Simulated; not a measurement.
# Angle-resolved view of the (110) face of bcc Ta (6-atom slab)

Aim: the bands that angle-resolved photoemission would see on the (110) face of bcc Ta (6-atom slab), and the vacuum level. Spin–orbit coupling is left out of the bands unless a step names it.

Method: DFT, PBEsol, plane-wave PAW, scalar-relativistic; PAW set soft_1.

### 1. Set-up

Symmetry: Im-3m, No. 229, cubic system. Conventional cell: a = 3.303 Å, b = 3.303 Å, c = 3.303 Å, α = 90.00°, β = 90.00°, γ = 90.00°. Nearest to Ta lie 8 Ta at 2.86 Å.

Coordinates:

```cif
data_structure
_symmetry_space_group_name_H-M 'Im-3m'
_symmetry_Int_Tables_number 229
_cell_length_a 3.3026
_cell_length_b 3.3026
_cell_length_c 3.3026
_cell_angle_alpha 90.000
_cell_angle_beta 90.000
_cell_angle_gamma 90.000
_cell_volume 36.02
loop_
_atom_site_label
_atom_site_type_symbol
_atom_site_symmetry_multiplicity
_atom_site_Wyckoff_symbol
_atom_site_fract_x
_atom_site_fract_y
_atom_site_fract_z
_atom_site_occupancy
Ta1 Ta 2 a 0.00000 0.00000 0.00000 1
```

### 2. The crystal that the slab is cut from

The crystal itself, as given and without relaxation, is the reference for what the surface changes.

Contents of input.yaml:

```yaml
crystal:
  lattice:
    - [-1.65128, 1.65128, 1.65128]
    - [1.65128, -1.65128, 1.65128]
    - [1.65128, 1.65128, -1.65128]
  atoms:
    - { symbol: Ta, position: [0.0, 0.0, 0.0] }
kpoints:
  mp_grid: { grid: [10, 10, 10] }
scf:
  occupations: { method: fermi_dirac, width: 0.05 }
  n_extra_bands: 4
hamiltonian:
  xc: pbesol
  pseudopotentials: { kind: paw, paw: { folder: soft_1 }, xc_functional: pbe }
output:
  forces: true
  stress: true
```

The run is started by

```bash
$ dft run input.yaml --threads 4 --pin off --max-ram 14336MiB --backend cpu --events-out ev --progress --plain --runs-dir out
```

Numbers of over 12 decimals in the logs are rounded to 6 here.

Log:

```text
scf.n_extra_bands = 4 over 7 filled bands (N_el = 13.0): the run solves 11 bands
Engine: dft, x86_64-unknown-linux-gnu
Pseudopotentials: kind: paw
Pseudopotential: Ta, paw, valence charge 13, recommended cutoff 420 eV (normal), soft_1/Ta.paw
Functional definition: PBEsol
  exchange = pbesol_x
  correlation = pbesol_c
Crystal: 1 atoms, lattice volume = 18.010 Å³
Basis set: ecut = 420 eV, 369 PW (Γ), exchange–correlation on 40×40×40 points (8 copies of the dense FFT grid, shifted against one another)
Bands: 11, of which v1, the nominal top of the filled ones, is band 7 counted from 1 (6 counted from 0)
Symmetry: 48 space group operations
Space group: Im-3m (ITA 229), of the structure as read, at distance tolerance 2.6e-5 Å
k-points: 47 of 1000
Non-local potential: Ta, projectors of the file, l = 0: 3, l = 1: 2, l = 2: 2, l = 3: 1
PAW form: soft (Blöchl's): semilocal exchange-correlation on the pseudo side does not see the compensation charge
PAW frozen core: Ta, regenerated for the run's functional, and the local potential with it (the file was generated under x = pbe(κ = 0.804, μ = 0.219515), c = pbe(β = 0.066725))
PAW one-centre angular grid: Ta, 590 points (default); XC on 64 Gauss nodes
Initial density: superposition of atomic densities (chi_scale 0.1, normalization cell)
Initial wavefunctions: pseudopotential atomic-orbital guess
Functional: x = pbesol(κ = 0.804, μ = 0.123457), c = pbesol(β = 0.046)
SCF iter   1: F=—  HF=-9807.545936 eV  |F-HF|=—  |Δ(HF+E_count)|=         —  Δρ=4.30e-2  dr2=3.54e-1  ethr=3.10e-3  ⟨swp⟩=5.5  Hψ=2691  notcnv=0
preconditioner: auto → none  [insulator: Δε(μ)=0.212 eV  Ē_g=8.506 eV  σ=0.050 eV  W_gap=0.66  n_scr=0 (ndim 8)  ℏωp=19.6 eV  f_vac=0.000  D(μ)=0.56/eV (n_scr^D=0)  ε∞_Penn≈6.3]
SCF iter   2: F=—  HF=-9807.408071 eV  |F-HF|=—  |Δ(HF+E_count)|=   1.38e-1  Δρ=1.55e-2  dr2=2.40e-2  ethr=2.72e-3  ⟨swp⟩=2.5  Hψ=1183  notcnv=0  defer=7
SCF iter   3: F=—  HF=-9807.403859 eV  |F-HF|=—  |Δ(HF+E_count)|=   4.21e-3  Δρ=4.52e-3  dr2=1.21e-3  ethr=1.85e-4  ⟨swp⟩=2.1  Hψ=799  notcnv=0  defer=7
SCF iter   4: F=—  HF=-9807.403934 eV  |F-HF|=—  |Δ(HF+E_count)|=   7.44e-5  Δρ=1.92e-4  dr2=2.03e-6  ethr=9.30e-6  ⟨swp⟩=1.0  Hψ=510  notcnv=0  defer=7
SCF iter   5: F=—  HF=-9807.403938 eV  |F-HF|=—  |Δ(HF+E_count)|=   4.27e-6  Δρ=3.90e-5  dr2=6.85e-8  ethr=7.69e-10  ⟨swp⟩=4.9  Hψ=1671  notcnv=0
SCF iter   6: F=-9807.403938 eV  HF=-9807.403938 eV  |F-HF|=1.46e-9  |Δ(HF+E_count)|=   2.21e-8  Δρ=6.98e-6  dr2=2.47e-9  ethr=5.27e-10  ⟨swp⟩=2.5  Hψ=1656  notcnv=0
SCF 1 converged in 6 iterations: F = -9807.403938 eV  dr2 = 2.47e-9
  greatest PAW one-centre occupation: 0.999 electrons in one spin orbital (limit 2), on the Ta atom at site 0 (counted from 0), in its partial waves of l = 0
SCF converged after 6 iterations
Free energy (F): -9807.403938 eV
Harris-Foulkes:  -9807.403938 eV  (|F-HF|=1.46e-9)
Internal energy: -9807.394689 eV  (E = F + TS)
E sigma→0 (E₀):  -9807.399313 eV
Entropy (-TS):   -0.009249 eV (-9.249 meV/atom)
Fermi energy:    18.342049 eV
--- Per-component energies (eV) ---
  E_band       = -107.318250
  E_kinetic    = 393.220285
  E_local      = -549.083787  (includes V_loc(G=0)·N_el)
  E_nonlocal   = -8.678987
  E_hartree    = 197.809320
  E_xc         = -318.769604
  E_vxc        = -233.411647  (∫ρ·V_xc dr)
  E_paw        = -8181.294289  (= ΣΔE_a)
  E_vpaw       = -104.983276  (= ΣTr[D̂ρ^β])
  E_aug_tail   = 0.000103  (compensation charges beyond the density's cutoff)
  E_ewald      = -1340.811443
  E_core_change = 0.213713  (= ΣΔE_core)
  E_smearing   = -0.009249  (= −TS)
  E_closure    = 0.000000  (closes the sum)
  Σ components = -9807.403938   (vs F -9807.403938, Δ=0.00e0)
--- Forces (eV/Å), atoms counted from 1 ---
  atom   1  Ta     0.00000000    -0.00000000    -0.00000000
  max |Σ_I F_I| component: 3.29e-31 eV/Å
--- Stress (GPa, compression-positive) ---
       -2.322319      -0.000000       0.000000
        0.000000      -2.322319       0.000000
       -0.000000      -0.000000      -2.322319
  P = ⅓ Tr σ = -2.3223 GPa (-23.223 kbar)
```

Wall time 1.9 s (4 threads of AMD EPYC (Zen 3), shared host); peak memory 0.28 GiB.

Numbers from this step:

* free energy: -9807.4039 eV
* energy at zero smearing: -9807.3993 eV
* smearing term TS: 0.009249 eV
* Fermi energy: 18.34 eV
* symmetry operations: 48
* pressure: -2.322 GPa

At -2.3 GPa the cell is away from the equilibrium volume of this level: left free, it would shrink.

### 3. Relaxation

System of this step: Ta. The cell holds 6 atoms: 6 Ta. Cell: a = 2.860 Å, b = 4.671 Å, c = 24.676 Å, α = 90.0°, β = 90.0°, γ = 144.7°. It derives from Ta. How the cell was made: stoichiometric; both faces alike. Regions: L1, 1 atom (1 Ta); L2, 1 atom (1 Ta); L3, 1 atom (1 Ta); mid, 1 atom (1 Ta); rest, 2 atoms (2 Ta). Vacuum lies along c.

Levels and vacuum steps follow bond lengths, so the atoms are relaxed first. 2 atoms are held to stand for the bulk.

Contents of input.yaml:

```yaml
crystal:
  lattice:
    - [2.8601008575, 0.0, 0.0]
    - [-3.81346781, 2.6965289483, 0.0]
    - [0.0, 0.0, 24.6763128564]
  atoms:
    - { symbol: Ta, position: [1.0, 1.0, 0.736589496] }
    - { symbol: Ta, position: [1.0, 0.5, 0.641953698] }
    - { symbol: Ta, position: [1.0, 1.0, 0.547317899] }
    - { symbol: Ta, position: [1.0, 0.5, 0.452682101] }
    - { symbol: Ta, position: [1.0, 1.0, 0.358046302] }
    - { symbol: Ta, position: [1.0, 0.5, 0.263410504] }
kpoints:
  mp_grid: { grid: [18, 18, 1] }
scf:
  occupations: { method: fermi_dirac, width: 0.05 }
  n_extra_bands: 8
hamiltonian:
  xc: pbesol
  pseudopotentials: { kind: paw, paw: { folder: soft_1 }, xc_functional: pbe }
output:
  forces: true
  write_potential: true
  volumetric_format: []
relax:
  f_tol: 0.03
  max_steps: 45
  constraints: [{ sites: [2, 3] }]
```

Log:

```text
[...]
Crystal: 6 atoms, lattice volume = 190.312 Å³
Basis set: ecut = 420 eV, 3733 PW (Γ), exchange–correlation on 40×64×360 points (8 copies of the dense FFT grid, shifted against one another)
Bands: 47, of which v1, the nominal top of the filled ones, is band 39 counted from 1 (38 counted from 0)
Symmetry: 8 space group operations
[...]
k-points: 91 of 324
[...]
SCF iter   1: F=—  HF=-58845.769157 eV  |F-HF|=—  |Δ(HF+E_count)|=         —  Δρ=5.05e-2  dr2=1.14e2  ethr=3.10e-3  ⟨swp⟩=9.1  Hψ=20281  notcnv=0  defer=4
[...]
SCF iter   7: F=-58841.848903 eV  HF=-58841.848912 eV  |F-HF|=8.90e-6  |Δ(HF+E_count)|=   1.04e-5  Δρ=5.28e-5  dr2=1.55e-5  ethr=2.88e-8  ⟨swp⟩=12.0  Hψ=43852  notcnv=0
SCF 1 converged in 7 iterations: F = -58841.848903 eV  dr2 = 1.55e-5
[...]
relax step   1: F+E_penalty+E_count = -58841.84890297 eV  Δ(F+E_penalty+E_count) = +0.000e0 eV  max|allowed force component| = 6.867e-1 eV/Å  Δτ_max = 0.0000 Å  (7 SCF iters, dr2 threshold 2.25e-5 eV, accepted)
[...]
iter 1 solved again at ethr=3.09e-3 eV; its pass at ethr=3.10e-3 eV (dr2=2.41e0 eV) is discarded
[...]
SCF iter   6: F=-58841.909614 eV  HF=-58841.909619 eV  |F-HF|=4.23e-6  |Δ(HF+E_count)|=   3.08e-5  Δρ=5.05e-5  dr2=1.03e-5  ethr=3.78e-8  ⟨swp⟩=14.2  Hψ=46179  notcnv=0
SCF 2 converged in 6 iterations: F = -58841.909614 eV  dr2 = 1.03e-5
relax step   2: F+E_penalty+E_count = -58841.90961446 eV  Δ(F+E_penalty+E_count) = -6.071e-2 eV  max|allowed force component| = 7.123e-1 eV/Å  Δτ_max = 0.1947 Å  (6 SCF iters, dr2 threshold 2.95e-5 eV, accepted)
[...]
SCF iter   6: F=-58841.951742 eV  HF=-58841.951747 eV  |F-HF|=4.36e-6  |Δ(HF+E_count)|=   2.15e-5  Δρ=2.33e-5  dr2=5.42e-6  ethr=4.07e-8  ⟨swp⟩=12.2  Hψ=41930  notcnv=0
SCF 3 converged in 6 iterations: F = -58841.951742 eV  dr2 = 5.42e-6
relax step   3: F+E_penalty+E_count = -58841.95174215 eV  Δ(F+E_penalty+E_count) = -4.213e-2 eV  max|allowed force component| = 1.416e-1 eV/Å  Δτ_max = 0.0775 Å  (6 SCF iters, dr2 threshold 3.17e-5 eV, accepted)
[...]
relax step   4: F+E_penalty+E_count = -58841.95411341 eV  Δ(F+E_penalty+E_count) = -2.371e-3 eV  max|allowed force component| = 5.990e-2 eV/Å  Δτ_max = 0.0542 Å  (6 SCF iters, dr2 threshold 1.25e-6 eV, accepted)
SCF iter   1: F=—  HF=-58841.961477 eV  |F-HF|=—  |Δ(HF+E_count)|=         —  Δρ=2.50e-3  dr2=2.15e-1  ethr=3.03e-3  ⟨swp⟩=2.1  Hψ=6239  notcnv=0  defer=74
[...]
SCF iter   7: F=-58841.956511 eV  HF=-58841.956511 eV  |F-HF|=1.53e-8  |Δ(HF+E_count)|=  6.55e-11  Δρ=2.03e-6  dr2=2.25e-8  ethr=1.28e-10  ⟨swp⟩=11.3  Hψ=33232  notcnv=0
SCF 5 converged in 7 iterations: F = -58841.956511 eV  dr2 = 2.25e-8
relax step   5: F+E_penalty+E_count = -58841.95651052 eV  Δ(F+E_penalty+E_count) = -2.397e-3 eV  max|allowed force component| = 4.586e-3 eV/Å  Δτ_max = 0.0244 Å  (7 SCF iters, accepted)
NSCF: frozen V_eff on 91 k-points
the band table was solved once a step of the walk had ended and its energy, with any forces and stress, was formed, with the checks that follow a solve (22393 applications of the Hamiltonian). They found nothing against the state; the energy, forces and stress were not computed again (output.eigenvalues in the input reference)
WARN: The output density's exchange-correlation potential varies sharply where the density is thin. Do not read a vacuum level from v_tot or v_xc, or from such a field of the output density. On a cell that repeats whose density bears no net charge and no dipole along the vacuum's axis use v_es (v_loc + v_h of the components); under efield.dipole_correction with no amplitude use v_es + v_field, which holds any externa [...]
SCF converged after 7 iterations
Free energy (F): -58841.956511 eV
[...]
Internal energy: -58841.892414 eV  (E = F + TS)
E sigma→0 (E₀):  -58841.924462 eV
Entropy (-TS):   -0.064096 eV (-10.683 meV/atom)
Fermi energy:    8.502123 eV
[...]
--- Forces (eV/Å), atoms counted from 1 ---
  atom   1  Ta     0.00000000     0.00000000    -0.00458576
  atom   2  Ta     0.00000000    -0.00000000     0.00353504
  atom   3  Ta     0.00000000     0.00000000    -0.16404685
  atom   4  Ta     0.00000000    -0.00000000     0.16404685
  atom   5  Ta     0.00000000     0.00000000    -0.00353504
  atom   6  Ta     0.00000000    -0.00000000     0.00458576
  max |Σ_I F_I| component: 3.47e-18 eV/Å
--- Band table (eV; the first three rows and the last of 91) ---
  k-point 0: bands = [... 35 lower, 8.1244, 8.7292, 8.7354, 8.9257, 9.1353, 9.2041, 9.2066, 9.5708, ... 4 higher]
  k-point 1: bands = [... 35 lower, 8.1270, 8.6118, 8.7241, 8.8491, 9.0972, 9.2172, 9.2235, 9.4695, ... 4 higher]
  k-point 2: bands = [... 35 lower, 8.1162, 8.3475, 8.5721, 8.7669, 8.9146, 9.0378, 9.3949, 9.4600, ... 4 higher]
  k-point 90: bands = [... 35 lower, 7.5204, 8.7794, 8.8263, 10.3099, 10.4447, 10.5539, 10.6590, 10.8082, ... 4 higher]
--- Relaxed structure (5 steps of the walk, 5 accepted, 0 SCFs on fresh bases) ---
  F+E_penalty+E_count = -58841.95651052 eV   max|allowed force component| = 4.586e-3 eV/Å
  atoms:
    - { symbol: Ta, position: [1.0, 1.000000, 0.729915] }
    - { symbol: Ta, position: [1.0, 0.500000, 0.640597] }
    - { symbol: Ta, position: [1.0, 1.000000, 0.547318] }
    - { symbol: Ta, position: [1.0, 0.500000, 0.452682] }
    - { symbol: Ta, position: [1.0, 1.000000, 0.359403] }
    - { symbol: Ta, position: [1.0, 0.500000, 0.270085] }
```

The job ended after 2.3 min (4 threads; peak memory 0.96 GiB).

Relaxation path:

| step | energy less that of the first step (eV) | largest force component (eV/Å) |
| --- | --- | --- |
| 1 | 0.0000 | 0.6867 |
| 2 | -0.0607 | 0.7123 |
| 3 | -0.1028 | 0.1416 |
| 4 | -0.1052 | 0.0599 |
| 5 | -0.1076 | 0.0046 |

Forces are held to the 8 operations that the run works with; a distortion that breaks them can't arise in this run.

The atoms that moved most (Å):

| atom | dx | dy | dz | length |
| --- | --- | --- | --- | --- |
| Ta1 | 0.000 | 0.000 | -0.165 | 0.165 |
| Ta6 | 0.000 | 0.000 | 0.165 | 0.165 |
| Ta2 | 0.000 | 0.000 | -0.033 | 0.033 |
| Ta5 | 0.000 | 0.000 | 0.033 | 0.033 |

Final coordinates:

```xyz
6
Lattice="2.8601 0.0000 0.0000 -3.8135 2.6965 0.0000 0.0000 0.0000 24.6763" Properties=species:S:1:pos:R:3
Ta   -0.9534    2.6965   18.0116
Ta    0.9534    1.3483   15.8076
Ta   -0.9534    2.6965   13.5058
Ta    0.9534    1.3483   11.1705
Ta   -0.9534    2.6965    8.8687
Ta    0.9534    1.3483    6.6647
```

Numbers from this step:

```yaml
free_energy: -58841.9565 eV
energy_at_zero_smearing: -58841.9245 eV
smearing_term_ts: 0.06410 eV
fermi_energy: 8.502 eV
symmetry_operations: 8
work_function_upper_face: 4.803 eV
work_function_lower_face: 4.803 eV
```

The relaxation ends 18 meV an atom lower, with a largest force component of 0.0046 eV/Å on the free atoms.

### 4. Bands by layer

This is the main run. States are solved along the surface zone's path and weighed by where they lie along the normal, since photoemission sees the top layers.

Contents of input.yaml:

```yaml
crystal:
  lattice:
    - [2.8601008575, 0.0, 0.0]
    - [-3.81346781, 2.6965289483, 0.0]
    - [0.0, 0.0, 24.6763128564]
  atoms:
    - { symbol: Ta, position: [1.0, 1.0, 0.7299146856] }
    - { symbol: Ta, position: [1.0, 0.5, 0.6405972423] }
    - { symbol: Ta, position: [1.0, 1.0, 0.547317899] }
    - { symbol: Ta, position: [1.0, 0.5, 0.452682101] }
    - { symbol: Ta, position: [1.0, 1.0, 0.3594027577] }
    - { symbol: Ta, position: [1.0, 0.5, 0.2700853144] }
kpoints:
  mp_grid: { grid: [22, 22, 1] }
scf:
  occupations: { method: fermi_dirac, width: 0.05 }
  n_extra_bands: 8
hamiltonian:
  xc: pbesol
  pseudopotentials: { kind: paw, paw: { folder: soft_1 }, xc_functional: pbe }
output:
  forces: true
  write_potential: true
  volumetric_format: []
  dos:
    projected: true
    de: 0.05
    e_range: [-30, 12]
    method: { smearing: { sigma: 0.15, scheme: gaussian } }
  eigenstates:
    kpoints:
      - [0.5, 0.0, 0.0]
      - [0.45833333, 0.0, 0.0]
      - [0.41666667, 0.0, 0.0]
      - [0.375, 0.0, 0.0]
      - [0.33333333, 0.0, 0.0]
      - [0.29166667, 0.0, 0.0]
      # [... 32 more points ...]
      - [0.05, 0.05, 0.0]
      - [0.025, 0.025, 0.0]
    e_range: [-8.0, 4.0]
    unfold:
      supercell_matrix: [[1, 0, 0], [0, 1, 0], [0, 0, 1]]
      layers:
        axis: 3
        edges: [0.107987, 0.406042, 0.406142, 0.593857, 0.593957, 0.892013]
```

Log:

```text
[...]
Crystal: 6 atoms, lattice volume = 190.312 Å³
Basis set: ecut = 420 eV, 3733 PW (Γ), exchange–correlation on 40×64×360 points (8 copies of the dense FFT grid, shifted against one another)
Bands: 47, of which v1, the nominal top of the filled ones, is band 39 counted from 1 (38 counted from 0)
Symmetry: 8 space group operations
[...]
k-points: 133 of 484
[...]
SCF iter   1: F=—  HF=-58845.971856 eV  |F-HF|=—  |Δ(HF+E_count)|=         —  Δρ=5.02e-2  dr2=1.01e2  ethr=3.10e-3  ⟨swp⟩=9.3  Hψ=30235  notcnv=0  defer=8
[...]
SCF iter  10: F=-58841.956727 eV  HF=-58841.956727 eV  |F-HF|=2.27e-9  |Δ(HF+E_count)|=   3.16e-8  Δρ=1.42e-6  dr2=9.34e-9  ethr=1.28e-10  ⟨swp⟩=21.9  Hψ=56294  notcnv=0
SCF 1 converged in 10 iterations: F = -58841.956727 eV  dr2 = 9.34e-9
[...]
SCF converged after 10 iterations
Free energy (F): -58841.956727 eV
[...]
Internal energy: -58841.893512 eV  (E = F + TS)
E sigma→0 (E₀):  -58841.925119 eV
Entropy (-TS):   -0.063215 eV (-10.536 meV/atom)
Fermi energy:    8.500136 eV
[...]
--- Forces (eV/Å), atoms counted from 1 ---
  atom   1  Ta     0.00000000     0.00000000    -0.01046636
  atom   2  Ta     0.00000000    -0.00000000     0.00888655
  atom   3  Ta     0.00000000     0.00000000    -0.16409687
  atom   4  Ta     0.00000000    -0.00000000     0.16409687
  atom   5  Ta     0.00000000     0.00000000    -0.00888655
  atom   6  Ta     0.00000000    -0.00000000     0.01046636
  max |Σ_I F_I| component: 5.20e-18 eV/Å
--- Band table (eV; the first three rows and the last of 133) ---
  k-point 0: bands = [... 35 lower, 8.1250, 8.7279, 8.7352, 8.9244, 9.1338, 9.2027, 9.2049, 9.5712, ... 4 higher]
  k-point 1: bands = [... 35 lower, 8.1268, 8.6471, 8.7302, 8.8690, 9.1154, 9.2071, 9.2154, 9.4989, ... 4 higher]
  k-point 2: bands = [... 35 lower, 8.1245, 8.4497, 8.6483, 8.7908, 8.9911, 9.1441, 9.3194, 9.4208, ... 4 higher]
  k-point 132: bands = [... 35 lower, 7.5201, 8.7785, 8.8260, 10.3083, 10.4459, 10.5529, 10.6571, 10.8092, ... 4 higher]
```

Wall time 84 s (4 threads); peak memory 1.1 GiB; 4.2 min of CPU time.

This step gave:

```yaml
free_energy: -58841.9567 eV
energy_at_zero_smearing: -58841.9251 eV
smearing_term_ts: 0.06322 eV
fermi_energy: 8.500 eV
zero_of_energy: Fermi level
share_of_occupied_states_in_no_projected_shell: 0.0156 of the occupied states in the window
dos_at_the_fermi_level: 7.668 states/eV/cell
work_function_upper_face: 4.804 eV
work_function_lower_face: 4.804 eV
```

A(k,E), total over k along the path and E. Zero: Fermi level.

Ten even steps from '_' (0.04 eV⁻¹) to '@' (7.39 eV⁻¹), each cell a mean:
```
::--......--::--::::__..--..__----::------::--::----::..__::
..::::....::==++++..__::..::__::::..::::......====++--__..::
....----::::**##**....::--::..::----::::::....==####--__::--
--::::======******==::--::--::----======++--==********::----
..::::--==++++++++####------++==--::--==++****++++++##%%++--
..::==****++**++++%%%%==::--##==--::--++**@@****++++##@@++--
----++####**==----++##**--++%%++----::==++####++----==**##==
--==++##@@++------==++%%@@%%##++----++**##****==----==++##@@
..--**##++==::........::::::::++----**++==--::::..........::
::==##==::::________........::==----====----..________......
--++##==::..______..::......::==**++**++--::::________::::..
++**----..::______::::::----::--++******==::::..____..::::--
##==__..::....____::::::----==::::::::..==::::..____::..::--
==..____....::..::..::====++==--::::..__..--..::....::..--++
..______::..::--::..::----::....::..______......----....==--
________......::....::____________________......::::..::..__
__________............______________________............____
__________..........________________________............____
__________..........__________________________........______
____________..__....__________________________..__..::______
____________......____________________________........______
____________......______________________________....________
```
Columns: k along the path (Å⁻¹) from 0 to 7.16 (not evenly spaced); rows upwards: E (eV) from -7.7 to 1.71.

(Continued in part 2 of 3.)

[Logs are printed without paths, hosts, clocks, repeated set-up lines and the standing remarks that a program may print on its own settings, such as how far it seeks lower states.]

[Hosts, paths, dates, database ids (printed as entryN), source tags and the programs' standing remarks are cut or masked in the printed files.]

[Maps of the electrostatic potential energy from the program leave out the sawtooth potential of an applied field or a dipole correction, so their vacuum need not be flat; work functions include it.]
